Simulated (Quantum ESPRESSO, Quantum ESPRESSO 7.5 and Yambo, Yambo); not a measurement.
## Excitons of Si3N4 (Fd-3m): kernels and approximations

Aim: the absorption spectrum of Si3N4 (Fd-3m) with electron-hole interaction, and what each part of the kernel does.

Method: PBE and many-body steps on it, plane waves, in Quantum ESPRESSO 7.5 and Yambo 5.3.0.

This is a report of a sequence of runs, with most program output left out.

## (1) Starting point

It takes space group Fd-3m (No. 227, cubic). Conventional cell: a = 7.787 Å, b = 7.787 Å, c = 7.787 Å, α = 90.00°, β = 90.00°, γ = 90.00°. Nearest to Si lie 6 N at 1.89 Å. Nearest to Si lie 4 N at 1.79 Å. N has 4 Si at 1.79 to 1.89 Å nearest. Farther neighbours and most contacts between anions are not listed.

The cell and positions are those that the Materials Project relaxed with its own functionals (PBE, PBE+U or r2SCAN), kept fixed. This is not the form that Si3N4 usually takes at ambient conditions.

## (2) Empty states on the mesh, 4×4×4 mesh, 206 bands

This step: Quantum ESPRESSO 7.5; DFT, PBE, plane waves, norm-conserving pseudopotentials.

The sums over transitions need many empty states on a uniform mesh; this step solves for them.

File pw.in:

```
&control
  calculation = 'nscf'
  prefix = 'x'
  outdir = 'o'
  pseudo_dir = 'pseudo'
/
&system
  ibrav = 0
  nat = 14
  ntyp = 2
  ecutwfc = 72.0
  nbnd = 206
  force_symmorphic = .true.
/
&electrons
  conv_thr = 1e-9
  electron_maxstep = 80
  diago_full_acc = .true.
  diago_thr_init = 5e-6
/
ATOMIC_SPECIES
  Si 28.085 Si.upf
  N 14.007 N.upf
CELL_PARAMETERS angstrom
  -0.0000000000 3.8937180000 3.8937180000
  3.8937180000 0.0000000000 3.8937180000
  3.8937180000 3.8937180000 -0.0000000000
ATOMIC_POSITIONS crystal
  Si 0.1250000000 0.1250000000 0.6250000000
  Si 0.1250000000 0.6250000000 0.1250000000
  Si 0.6250000000 0.1250000000 0.1250000000
  Si 0.1250000000 0.1250000000 0.1250000000
  Si 0.7500000000 0.7500000000 0.7500000000
  Si 0.5000000000 0.5000000000 0.5000000000
  N 0.3675630000 0.3675630000 0.3675630000
  N 0.3526890000 0.8824370000 0.8824370000
  N 0.8824370000 0.8824370000 0.3526890000
  N 0.8824370000 0.3526890000 0.8824370000
  N 0.3675630000 0.3675630000 0.8973110000
  N 0.3675630000 0.8973110000 0.3675630000
  N 0.8824370000 0.8824370000 0.8824370000
  N 0.8973110000 0.3675630000 0.3675630000
K_POINTS automatic
  4 4 4 0 0 0
```

Command:

```console
$ OMP_NUM_THREADS=1 mpirun -n 4 pw.x -nk 4 -in pw.in > pw.out
```

Run time: 42 s. Hardware: 4 MPI ranks of Arm Neoverse V1, shared host; peak memory 0.88 GiB; 2.8 min of CPU time.

Numbers from this step:

* gap: 3.398 eV
* k of the valence top: 0, 0.25, -0.25
* k of the conduction bottom: 0, 0, 0
* least direct gap: 3.406 eV
* k points computed: 8
* lowest point of the top converged band, above the valence top: 62.2658 eV

On this mesh the gap is 3.398 eV.

The density comes from a self-consistent run that is not shown.

## (3) Conversion and set-up

This step: Yambo 5.3.0; conversion and set-up on PBE, plane waves, norm-conserving pseudopotentials.

The states are converted to the many-body program's format and the q mesh is built.

Command:

```console
$ (cd o/x.save; p2y > p2y.log; mv SAVE ../..); yambo > setup.log
```

## (4) Screening and self-energy, 4×4×4 mesh, 206 bands, screening to 122.5 eV

G0W0 replaces the xc potential by the self-energy, built once from these orbitals. Only a window of levels is corrected, while the sums run over the empty bands that the input names.

This step: G0W0 on PBE, plane waves, norm-conserving pseudopotentials.

File gw1.in:

```
HF_and_locXC
gw0
dyson
ppa
em1d
rim_cut
RandQpts= 1000000
RandGvec= 1 RL
EXXRLvcs= 72 Ry
VXCRLvcs= 288 Ry
Chimod= "HARTREE"
% BndsRnXp
 1 | 206 |
%
NGsBlkXp= 9 Ry
% LongDrXp
 1 | 1 | 1 |
%
% GbndRnge
 1 | 206 |
%
DysSolver= "n"
ExtendOut
PPAPntXp= 27.21138 eV
% QPkrange
 6 | 6 | 31 | 34 |
 1 | 1 | 31 | 34 |
%
```

Command:

```console
$ OMP_NUM_THREADS=2 mpirun -n 2 yambo -F gw1.in -J gw1 -C gw1 > gw1.log
```

Numbers from this step:

```yaml
g0w0_gap_on_the_points_computed: 4.356 eV
starting_gap_on_the_mesh: 3.398 eV
k_of_the_valence_top: 0, 0.25, -0.25
k_of_the_conduction_bottom: 0, 0, 0
least_direct_g0w0_gap_on_the_computed_points: 4.404 eV
```

The gap on the mesh goes from 3.40 eV to 4.36 eV, a correction of +0.96 eV.

The gap opens by 0.958 eV; the next steps shift the empty bands rigidly by 0.997 eV, the correction at the start's least direct gap.

## (5) Excitons

Optical absorption needs the electron-hole interaction, solved here in a basis of vertical transitions on the mesh.

This step: Bethe-Salpeter equation on PBE with a scissors shift, plane waves, norm-conserving pseudopotentials.

File bse3.in:

```
optics
bss
bse
em1s
dipoles
rim_cut
RandQpts= 1000000
RandGvec= 1 RL
Chimod= "HARTREE"
BSKmod= "SEX"
BSEmod= "resonant"
BSSmod= "d"
BSENGexx= 30 Ry
BSENGBlk= 6 Ry
% BSEQptR
 1 | 1 |
%
% BSEBands
 25 | 40 |
%
% BEnRange
 0 | 9 | eV
%
% BDmRange
 0.1 | 0.1 | eV
%
BEnSteps= 181
% BLongDir
 1 | 0 | 0 |
%
% BndsRnXs
 1 | 112 |
%
NGsBlkXs= 6 Ry
% LongDrXs
 1 | 1 | 1 |
%
% KfnQP_E
 0.997 | 1.0 | 1.0 |
%
WRbsWF
```

Command:

```console
$ OMP_NUM_THREADS=2 mpirun -n 2 yambo -F bse3.in -J bse3 -C bse3 > bse3.log
```

Numbers from this step:

```yaml
transitions_in_the_window: 4096
direct_gap_of_the_transition_levels: 4.403 eV
lowest_state: 4.030 eV
first_strong_exciton_over_a_fiftieth_of_the_strongest_listed: 4.031 eV
binding_of_the_lowest_state_below_the_direct_gap: 0.3734 eV
coulomb_term_of_one_mesh_cell: 0.4051 eV
```

The binding is 0.92 times the screened Coulomb term of one mesh cell (0.41 eV), so it is not shown settled.

The lowest state lies at 4.030 eV, 0.373 eV under the direct gap.

Lines within 3 meV are set at the lowest of them, and the highest group, which the list may cut short, is left out. Lines of the exciton spectrum (strongest = 100):

| position (eV) | lines merged | strength, relative |
| --- | --- | --- |
| 4.030 | 6 | 100 |
| 4.040 | 2 | 0.0 |
| 4.048 | 1 | 0.0 |
| 4.151 | 1 | 0.0 |
| 4.154 | 5 | 0.0 |
| 4.160 | 3 | 0.0 |
| 4.766 | 3 | 0.0 |

The ε₂ has structure finer than the step of the table below, so its rows give means over 0.25 eV, whole bins alone (the curve runs from 0 to 9 eV). Peaks (eV: height): BSE 7.650: 8.16, 8.300: 8.84; no electron-hole interaction 8.050: 6.39, 8.800: 6.59.

Field along x; broadening 0.1 eV; transition window only. Limits: finite bands, cutoff and mesh; exciton not shown settled in the k mesh. The ε₂ by photon energy; means over each step:

| photon energy (eV) | BSE | no electron-hole interaction |
| --- | --- | --- |
| 0.25 | 0.00906 | 0.00740 |
| 0.50 | 0.00969 | 0.00786 |
| 0.75 | 0.0104 | 0.00837 |
| 1.00 | 0.0112 | 0.00893 |
| 1.25 | 0.0121 | 0.00955 |
| 1.50 | 0.0131 | 0.0102 |
| 1.75 | 0.0142 | 0.0110 |
| 2.00 | 0.0155 | 0.0119 |
| 2.25 | 0.0170 | 0.0129 |
| 2.50 | 0.0187 | 0.0140 |
| 2.75 | 0.0208 | 0.0153 |
| 3.00 | 0.0233 | 0.0168 |
| 3.25 | 0.0263 | 0.0185 |
| 3.50 | 0.0302 | 0.0206 |
| 3.75 | 0.0356 | 0.0232 |
| 4.00 | 0.0457 | 0.0265 |
| 4.25 | 0.0521 | 0.0318 |
| 4.50 | 0.0674 | 0.0380 |
| 4.75 | 0.117 | 0.0443 |
| 5.00 | 0.211 | 0.0603 |
| 5.25 | 0.567 | 0.104 |
| 5.50 | 0.849 | 0.240 |
| 5.75 | 0.419 | 0.559 |
| 6.00 | 0.902 | 0.387 |
| 6.25 | 0.853 | 0.339 |
| 6.50 | 1.07 | 0.711 |
| 6.75 | 1.64 | 0.424 |
| 7.00 | 2.79 | 0.860 |
| 7.25 | 3.75 | 1.05 |
| 7.50 | 5.35 | 2.12 |
| 7.75 | 5.46 | 2.43 |
| 8.00 | 3.12 | 4.94 |
| 8.25 | 7.45 | 2.97 |
| 8.50 | 5.23 | 2.90 |
| 8.75 | 4.65 | 5.89 |

## (6) Triplet (no exchange term)

bse4.in, as its differences from bse3.in of step 5:

```diff
@@ -12,3 +12,3 @@
 BSSmod= "d"
-BSENGexx= 30 Ry
+BSENGexx= 1 RL
 BSENGBlk= 6 Ry
@@ -18,6 +18,6 @@
 % BSEBands
- 25 | 40 |
+ 21 | 36 |
 %
 % BEnRange
- 0 | 9 | eV
+ 0 | 8 | eV
 %
@@ -26,3 +26,3 @@
 %
-BEnSteps= 181
+BEnSteps= 161
 % BLongDir
```

Command:

```console
$ OMP_NUM_THREADS=2 mpirun -n 2 yambo -F bse4.in -J bse4,bse3_W -C bse4 > bse4.log
```

The lowest triplet lies at 4.025 eV; without spin-orbit coupling triplets are dark, so no spectrum is read.

The program warns that the window of bands cuts a degenerate level, which breaks the symmetry of states and spectrum.

## (7) Beyond Tamm-Dancoff

bse5.in, as its differences from bse4.in of step 6:

```diff
@@ -10,5 +10,5 @@
 BSKmod= "SEX"
-BSEmod= "resonant"
+BSEmod= "coupling"
 BSSmod= "d"
-BSENGexx= 1 RL
+BSENGexx= 30 Ry
 BSENGBlk= 6 Ry
@@ -18,3 +18,3 @@
 % BSEBands
- 21 | 36 |
+ 25 | 36 |
 %
```

Command:

```console
$ OMP_NUM_THREADS=2 mpirun -n 2 yambo -F bse5.in -J bse5,bse3_W -C bse5 > bse5.log
```

This step gave:

```yaml
transitions_in_the_window: 2048
direct_gap_of_the_transition_levels: 4.403 eV
lowest_state: 4.031 eV
first_strong_exciton_over_a_fiftieth_of_the_strongest_listed: 4.032 eV
binding_of_the_lowest_state_below_the_direct_gap: 0.3730 eV
coulomb_term_of_one_mesh_cell: 0.4051 eV
```

The binding is 0.92 times the screened Coulomb term of one mesh cell (0.41 eV), so it is not shown settled.

The lowest state lies at 4.031 eV, 0.373 eV under the direct gap.

The ε₂ has structure finer than the step of the table below, so its rows give means over 0.2 eV, whole bins alone (the curve runs from 0 to 8 eV). Peaks (eV: height): BSE 6.10: 1.27, 7.10: 3.21, 7.65: 5.98; no electron-hole interaction 7.60: 2.70.

Field along x; broadening 0.1 eV; transition window only. Limits: finite bands, cutoff and mesh; exciton not shown settled in the k mesh. Table of ε₂ by photon energy; means over each step:

| photon energy (eV) | BSE | no electron-hole interaction |
| --- | --- | --- |
| 0.2 | 4.9e-4 | 3.8e-4 |
| 0.4 | 9.9e-4 | 7.7e-4 |
| 0.6 | 0.00149 | 0.00116 |
| 0.8 | 0.00201 | 0.00156 |
| 1.0 | 0.00255 | 0.00197 |
| 1.2 | 0.00312 | 0.00240 |
| 1.4 | 0.00372 | 0.00285 |
| 1.6 | 0.00437 | 0.00333 |
| 1.8 | 0.00507 | 0.00384 |
| 2.0 | 0.00583 | 0.00439 |
| 2.2 | 0.00667 | 0.00498 |
| 2.4 | 0.00761 | 0.00563 |
| 2.6 | 0.00867 | 0.00635 |
| 2.8 | 0.00989 | 0.00715 |
| 3.0 | 0.0113 | 0.00805 |
| 3.2 | 0.0130 | 0.00907 |
| 3.4 | 0.0150 | 0.0103 |
| 3.6 | 0.0176 | 0.0116 |
| 3.8 | 0.0215 | 0.0133 |
| 4.0 | 0.0294 | 0.0154 |
| 4.2 | 0.0320 | 0.0185 |
| 4.4 | 0.0390 | 0.0239 |
| 4.6 | 0.0554 | 0.0261 |
| 4.8 | 0.106 | 0.0320 |
| 5.0 | 0.168 | 0.0442 |
| 5.2 | 0.446 | 0.0777 |
| 5.4 | 0.765 | 0.130 |
| 5.6 | 0.587 | 0.329 |
| 5.8 | 0.326 | 0.604 |
| 6.0 | 0.786 | 0.349 |
| 6.2 | 0.862 | 0.247 |
| 6.4 | 0.548 | 0.624 |
| 6.6 | 1.25 | 0.539 |
| 6.8 | 1.18 | 0.381 |
| 7.0 | 2.13 | 0.813 |
| 7.2 | 3.04 | 0.965 |
| 7.4 | 2.19 | 1.36 |
| 7.6 | 4.80 | 2.38 |
| 7.8 | 2.83 | 1.92 |

## (8) Finite momentum (q 2)

File bse6.in:

```
optics
bss
bse
em1s
dipoles
rim_cut
RandQpts= 1000000
RandGvec= 1 RL
Chimod= "HARTREE"
BSKmod= "SEX"
BSEmod= "resonant"
BSSmod= "d"
BSENGexx= 30 Ry
BSENGBlk= 6 Ry
% BSEQptR
 2 | 2 |
%
% BSEBands
 25 | 36 |
%
% BEnRange
 0 | 7 | eV
%
% BDmRange
 0.1 | 0.1 | eV
%
BEnSteps= 141
% BLongDir
 1 | 0 | 0 |
%
% BndsRnXs
 1 | 112 |
%
NGsBlkXs= 6 Ry
% LongDrXs
 1 | 1 | 1 |
%
% KfnQP_E
 0.997 | 1.0 | 1.0 |
%
WRbsWF
```

Command:

```console
$ OMP_NUM_THREADS=2 mpirun -n 2 yambo -F bse6.in -J bse6,bse3_W -C bse6 > bse6.log
```

Numbers from this step:

* transitions in the window: 2048
* lowest state: 4.130 eV
* first strong exciton (over a fiftieth of the strongest listed): 4.143 eV

The lowest state lies at 4.130 eV.

The ε₂ has structure finer than the step of the table below, so its rows give means over 0.25 eV, whole bins alone (the curve runs from 0 to 7 eV). Peaks (eV: height): BSE 5.900: 0.507; no electron-hole interaction 6.400: 0.369.

Longitudinal response along q; broadening 0.1 eV; transition window only; momentum transfer q number 2. Limits: finite bands, cutoff and mesh; exciton not shown settled in the k mesh. The ε₂ by photon energy; means over each step:

| photon energy (eV) | BSE | no electron-hole interaction |
| --- | --- | --- |
| 0.25 | 0.00303 | 0.00259 |
| 0.50 | 0.00325 | 0.00276 |
| 0.75 | 0.00349 | 0.00294 |
| 1.00 | 0.00376 | 0.00315 |
| 1.25 | 0.00407 | 0.00338 |
| 1.50 | 0.00442 | 0.00364 |
| 1.75 | 0.00481 | 0.00393 |
| 2.00 | 0.00526 | 0.00425 |
| 2.25 | 0.00578 | 0.00462 |
| 2.50 | 0.00638 | 0.00505 |
| 2.75 | 0.00710 | 0.00553 |
| 3.00 | 0.00795 | 0.00610 |
| 3.25 | 0.00897 | 0.00676 |
| 3.50 | 0.0102 | 0.00754 |
| 3.75 | 0.0118 | 0.00849 |
| 4.00 | 0.0140 | 0.00964 |
| 4.25 | 0.0169 | 0.0111 |
| 4.50 | 0.0211 | 0.0130 |
| 4.75 | 0.0285 | 0.0157 |
| 5.00 | 0.0467 | 0.0196 |
| 5.25 | 0.110 | 0.0266 |
| 5.50 | 0.171 | 0.0447 |
| 5.75 | 0.345 | 0.0978 |
| 6.00 | 0.443 | 0.158 |
| 6.25 | 0.326 | 0.303 |
| 6.50 | 0.511 | 0.269 |
| 6.75 | 0.758 | 0.253 |

## (9) Finite momentum (q 3)

bse7.in, as its differences from bse6.in of step 8:

```diff
@@ -15,3 +15,3 @@
 % BSEQptR
- 2 | 2 |
+ 3 | 3 |
 %
```

Command:

```console
$ OMP_NUM_THREADS=2 mpirun -n 2 yambo -F bse7.in -J bse7,bse3_W -C bse7 > bse7.log
```

This step gave:

* transitions in the window: 2048
* lowest state: 4.327 eV
* first strong exciton (over a fiftieth of the strongest listed): 4.342 eV

The lowest state lies at 4.327 eV.

## (10) RPA with local fields (no direct term)

File bse8.in:

```
optics
bss
bse
em1s
dipoles
rim_cut
RandQpts= 1000000
RandGvec= 1 RL
Chimod= "HARTREE"
BSKmod= "HARTREE"
BSEmod= "resonant"
BSSmod= "h"
BSENGexx= 30 Ry
BSENGBlk= 6 Ry
% BSEQptR
 1 | 1 |
%
% BSEBands
 25 | 40 |
%
% BEnRange
 0 | 9 | eV
%
% BDmRange
 0.1 | 0.1 | eV
%
BEnSteps= 181
% BLongDir
 1 | 0 | 0 |
%
% BndsRnXs
 1 | 112 |
%
NGsBlkXs= 6 Ry
% LongDrXs
 1 | 1 | 1 |
%
% KfnQP_E
 0.997 | 1.0 | 1.0 |
%
BSHayTrs= -0.02
```

Command:

```console
$ OMP_NUM_THREADS=2 mpirun -n 2 yambo -F bse8.in -J bse8,bse3_W -C bse8 > bse8.log
```

Numbers from this step:

| Property | Result |
| --- | --- |
| transitions in the window | 4096 |
| direct gap of the transition levels | 4.403 eV |

The ε₂ has structure finer than the step of the table below, so its rows give means over 0.5 eV, whole bins alone (the curve runs from 0 to 9 eV). Peaks (eV: height): BSE 8.05: 5.74, 8.80: 5.78; no electron-hole interaction 8.05: 6.39, 8.80: 6.59.

Field along x; broadening 0.1 eV; transition window only. Limits: finite bands, cutoff and mesh. ε₂ against photon energy; means over each step:

| photon energy (eV) | BSE | no electron-hole interaction |
| --- | --- | --- |
| 0.5 | 0.00762 | 0.00787 |
| 1.0 | 0.00864 | 0.00894 |
| 1.5 | 0.00989 | 0.0103 |
| 2.0 | 0.0114 | 0.0119 |
| 2.5 | 0.0134 | 0.0140 |
| 3.0 | 0.0161 | 0.0168 |
| 3.5 | 0.0197 | 0.0207 |
| 4.0 | 0.0252 | 0.0267 |
| 4.5 | 0.0356 | 0.0379 |
| 5.0 | 0.0590 | 0.0648 |
| 5.5 | 0.235 | 0.261 |
| 6.0 | 0.390 | 0.426 |
| 6.5 | 0.506 | 0.566 |
| 7.0 | 0.663 | 0.797 |
| 7.5 | 1.61 | 1.92 |
| 8.0 | 3.61 | 3.99 |
| 8.5 | 2.86 | 3.39 |

## (11) Kernel block larger than the screening

File bse9.in:

```
optics
bss
bse
em1s
dipoles
rim_cut
RandQpts= 1000000
RandGvec= 1 RL
Chimod= "HARTREE"
BSKmod= "SEX"
BSEmod= "resonant"
BSSmod= "d"
BSENGexx= 30 Ry
BSENGBlk= 30 Ry
% BSEQptR
 1 | 1 |
%
% BSEBands
 28 | 36 |
%
% BEnRange
 0 | 7 | eV
%
% BDmRange
 0.1 | 0.1 | eV
%
BEnSteps= 141
% BLongDir
 1 | 0 | 0 |
%
% BndsRnXs
 1 | 112 |
%
NGsBlkXs= 6 Ry
% LongDrXs
 1 | 1 | 1 |
%
% KfnQP_E
 0.997 | 1.0 | 1.0 |
%
WRbsWF
```

Command:

```console
$ OMP_NUM_THREADS=2 mpirun -n 2 yambo -F bse9.in -J bse9,bse3_W -C bse9 > bse9.log
```

The run stopped with an error.

The program's words: [ERROR] STOP signal received while in[08.01.05.01] Screened interaction header I/O [ERROR] Using screening with less G than Weh interaction

The fault put into this input: kernel block larger than the screening.

## (12) Empty states on the mesh, 6×6×6 mesh, 76 bands

This step: Quantum ESPRESSO 7.5; DFT, PBE, plane waves, norm-conserving pseudopotentials.

Edit pw.in of step 2 so:

```diff
@@ -11,3 +11,3 @@
   ecutwfc = 72.0
-  nbnd = 206
+  nbnd = 76
   force_symmorphic = .true.
@@ -43,2 +43,2 @@
 K_POINTS automatic
-  4 4 4 0 0 0
+  6 6 6 0 0 0
```

Command:

```console
$ OMP_NUM_THREADS=1 mpirun -n 4 pw.x -nk 4 -in pw.in > pw.out
```

Run time: 31 s. Hardware: 4 MPI ranks; peak memory 0.54 GiB; 2.1 min of CPU time.

Numbers from this step:

- gap: 3.369 eV
- k of the valence top: 0, 0.1667, -0.1667
- k of the conduction bottom: 0, 0, 0
- least direct gap: 3.406 eV
- k points computed: 16
- lowest point of the top converged band, above the valence top: 20.14 eV

On this mesh the gap is 3.369 eV.

## (13) Conversion and set-up

This step: Yambo 5.3.0; conversion and set-up on PBE, plane waves, norm-conserving pseudopotentials.

Command:

```console
$ (cd o/x.save; p2y > p2y.log; mv SAVE ../..); yambo > setup.log
```

## (14) k mesh (6×6×6)

This step: Bethe-Salpeter equation on PBE with a scissors shift, plane waves, norm-conserving pseudopotentials.

File bse11.in:

```
optics
bss
bse
em1s
dipoles
rim_cut
RandQpts= 1000000
RandGvec= 1 RL
Chimod= "HARTREE"
BSKmod= "SEX"
BSEmod= "resonant"
BSSmod= "h"
BSENGexx= 30 Ry
BSENGBlk= 4 Ry
% BSEQptR
 1 | 1 |
%
% BSEBands
 24 | 36 |
%
% BEnRange
 0 | 7 | eV
%
% BDmRange
 0.1 | 0.1 | eV
%
BEnSteps= 141
% BLongDir
 1 | 0 | 0 |
%
% BndsRnXs
 1 | 76 |
%
NGsBlkXs= 4 Ry
% LongDrXs
 1 | 1 | 1 |
%
% KfnQP_E
 0.997 | 1.0 | 1.0 |
%
BSHayTrs= -0.02
```

Command:

```console
$ OMP_NUM_THREADS=2 mpirun -n 2 yambo -F bse11.in -J bse11 -C bse11 > bse11.log
```

Numbers from this step:

- transitions in the window: 7776
- direct gap of the transition levels: 4.403 eV

The window of bands is narrower than in the first exciton run, so this row is not like for like with it.

The program warns that the window of bands cuts a degenerate level, which breaks the symmetry of states and spectrum.

## (15) The runs together

| run | mesh | transitions | broadening (eV) | direct gap (eV) | lowest state (eV) | binding (eV) | mesh cell's term (eV) | tallest peak (eV) | height |
| --- | --- | --- | --- | --- | --- | --- | --- | --- | --- |
| excitons | 4×4×4 | 4096 | 0.1 | 4.403 | 4.030 | 0.373 | 0.405 | 8.30 | 8.84 |
| triplet (no exchange term) | 4×4×4 | 3072 | 0.1 | 4.403 | 4.025 | 0.378 | 0.405 | - | - |
| beyond Tamm-Dancoff | 4×4×4 | 2048 | 0.1 | 4.403 | 4.031 | 0.373 | 0.405 | 7.65 | 5.98 |
| finite momentum (q 2) | 4×4×4 | 2048 | 0.1 | - | 4.130 | - | - | - | - |
| finite momentum (q 3) | 4×4×4 | 2048 | 0.1 | - | 4.327 | - | - | - | - |
| RPA with local fields (no direct term) | 4×4×4 | 4096 | 0.1 | 4.403 | - | - | - | 8.80 | 5.78 |
| k mesh (6×6×6) | 6×6×6 | 7776 | 0.1 | 4.403 | - | - | - | 6.85 | 2.94 |

## (16) Results

```json
{
  "excitons": "lowest state 4.030 eV (not settled in the k mesh)",
  "triplet (no exchange term)": "lowest state 4.025 eV (not settled in the k mesh)",
  "beyond Tamm-Dancoff": "lowest state 4.031 eV (not settled in the k mesh)",
  "finite momentum (q 2)": "lowest state 4.130 eV (not settled in the k mesh)",
  "finite momentum (q 3)": "lowest state 4.327 eV (not settled in the k mesh)",
  "RPA with local fields (no direct term)": "tallest peak 8.8 eV",
  "k mesh (6×6×6)": "tallest peak 6.8 eV"
}
```

In words: On the 4×4×4 mesh the lowest exciton lies at 4.030 eV, 0.373 eV below the direct gap; one cell of the mesh carries a screened Coulomb term of 0.41 eV, so this binding is not shown settled. Triplet (no exchange term), against «excitons (4×4×4)»: the lowest state stays within 0.01 eV (keys changed: BSEBands, BSENGexx, BEnSteps, BEnRange and the band window). Triplets are dark. Beyond Tamm-Dancoff, against «excitons (4×4×4)»: the lowest state stays within 0.01 eV (keys changed: BSEBands, BSEmod, BEnSteps, BEnRange and the band window). Finite momentum (q 2), against «excitons (4×4×4)»: the lowest state moves by +0.100 eV (keys changed: BSEBands, BSEQptR, BEnSteps, BEnRange and the band window). Finite momentum (q 3), against «excitons (4×4×4)»: the lowest state moves by +0.297 eV (keys changed: BSEBands, BSEQptR, BEnSteps, BEnRange and the band window). RPA with local fields (no direct term), against «excitons (4×4×4)»: the tallest peak goes from 8.30 eV to 8.80 eV (keys changed: BSKmod, BSSmod and BSHayTrs). k mesh (6×6×6), against «excitons (4×4×4)»: the tallest peak goes from 8.30 eV to 6.85 eV (keys changed: BndsRnXs, NGsBlkXs, BSEBands, BSENGBlk, BSSmod, BEnSteps, BEnRange, BSHayTrs, the mesh and the band window). A rigid shift treats all transitions alike. In the G0W0 table the openings from the upper filled bands to the empty bands at the same k run from +1.00 to +1.32 eV (median +1.03), where the shift is +1.00 eV, so peaks stand off by such differences. Lines within a few meV of each other can be one level split by numerical noise, or distinct levels. Screening is static and electronic alone, and only transitions inside the band window count.

[Paths, hosts, dates, memory and timing lines, banners, echoed tables and standing remarks are left out of the program output.]

[Logs are printed without paths, hosts, clocks, repeated set-up lines and the standing remarks that a program may print on its own settings, such as how far it seeks lower states.]

[Runs of the session that timed out or met a known fault of the program may be left out.]

[Hosts, paths, dates, database ids (printed as entryN), source tags and the programs' standing remarks are cut or masked in the printed files.]
